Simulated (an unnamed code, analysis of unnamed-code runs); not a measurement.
Computed results, one entry a study. Some values are withheld and marked by numbers in brackets.

## YPO4 (I4_1/amd):H_i (−1), local modes and isotope shifts

The cell holds 49 atoms: 8 Y, 8 P, 32 O and 1 H. Cell: a = 9.052 Å, b = 9.052 Å, c = 9.634 Å, α = 57.9°, β = 57.9°, γ = 64.3°. It derives from YPO4 (space group I4_1/amd). Nearest the centre at fractional (0.839, 0.286, 0.911): H49 at 0.09 Å, Y8 at 2.12 Å, Y1 at 2.12 Å, O35 at 2.20 Å, O28 at 2.21 Å, O40 at 2.31 Å, O17 at 2.31 Å, O31 at 2.67 Å. The cell carries charge −1.

| Quantity | Value |
| --- | --- |
| method | plane-wave PAW DFT, LDA; finite-displacement force constants among the atoms nearest to a defect, the others at rest |
| program | unnamed code |
| settings | cutoff 420 eV, 1×1×1 k-mesh, smearing width 0.01 eV, sites displaced 8, cell from the host's, relaxed in a run of its own |
| cost | 1 run, 2.1 min in all on 4 threads of Arm Neoverse V1, shared host (the runs of this entry) |
| notes | The cell carries charge −1 in a uniform background. One k-point samples the zone, so gaps and level spacings can miss the band edges. Limits: harmonic modes at zero temperature, the far atoms held, one cell of 49 atoms sampled at the zone centre, and LDA’s own bond lengths, which move frequencies by a few per cent. |
| atoms displaced | 8 |
| highest modes | 1404, 1280, 972, 939 cm⁻¹ |
| highest mode lies on | H49, share 0.98 |

The highest mode among the displaced atoms lies at 1404 cm⁻¹, with a share of 0.98 on H49. More than 3 % above the host's highest zone-centre mode (1186 cm⁻¹, from a linear-response run of the host's unit cell, which may be at another functional or a lower cutoff, so it is good to some per cent) lie 1404 cm⁻¹ (H49), 1280 cm⁻¹ (H49). A mode above the host's spectrum can't spread into the crystal, and holding atoms can only lower the highest mode, so that one is local unless the host has higher modes off the zone centre.

**Vibrations at H_i in YPO4 (I4_1/amd)**

The cell holds 49 atoms: 8 Y, 8 P, 32 O and 1 H. Its edges and angles: a = 9.052 Å, b = 9.052 Å, c = 9.634 Å, α = 57.9°, β = 57.9°, γ = 64.3°. It derives from YPO4 (space group I4_1/amd). Nearest the centre at fractional (0.839, 0.286, 0.911): H49 at 0.80 Å, O28 at 1.55 Å, O35 at 1.65 Å, O17 at 1.95 Å, O40 at 1.95 Å, Y8 at 2.33 Å, Y1 at 2.38 Å, P15 at 2.78 Å. The cell carries charge +1.

- method: plane-wave PAW DFT, LDA; finite-displacement force constants among the atoms nearest to a defect, the others at rest
- program: unnamed code
- settings: cutoff 420 eV, 1×1×1 k-mesh, smearing width 0.01 eV, sites displaced 8, cell from the host's, relaxed in a run of its own
- cost: 1 run, 2.2 min in all on 4 threads of Arm Neoverse V1, shared host (the runs of this entry)
- notes: One k-point samples the zone, so gaps and level spacings can miss the band edges. Limits: harmonic modes at zero temperature, the far atoms held, one cell of 49 atoms sampled at the zone centre, and LDA’s own bond lengths, which move frequencies by a few per cent.
- atoms displaced: 8
- highest modes: 2572, 1288, 980, 923 cm⁻¹
- highest mode lies on: [1]

Fill in the bracketed values.

[1] highest mode lies on (H_i (4-fold void)): H49, share 0.93. The highest mode among the displaced atoms lies at 2572 cm⁻¹, with a share of 0.93 on H49.

[Hosts, paths, dates, database ids (printed as entryN), source tags and the programs' standing remarks are cut or masked in the printed files.]
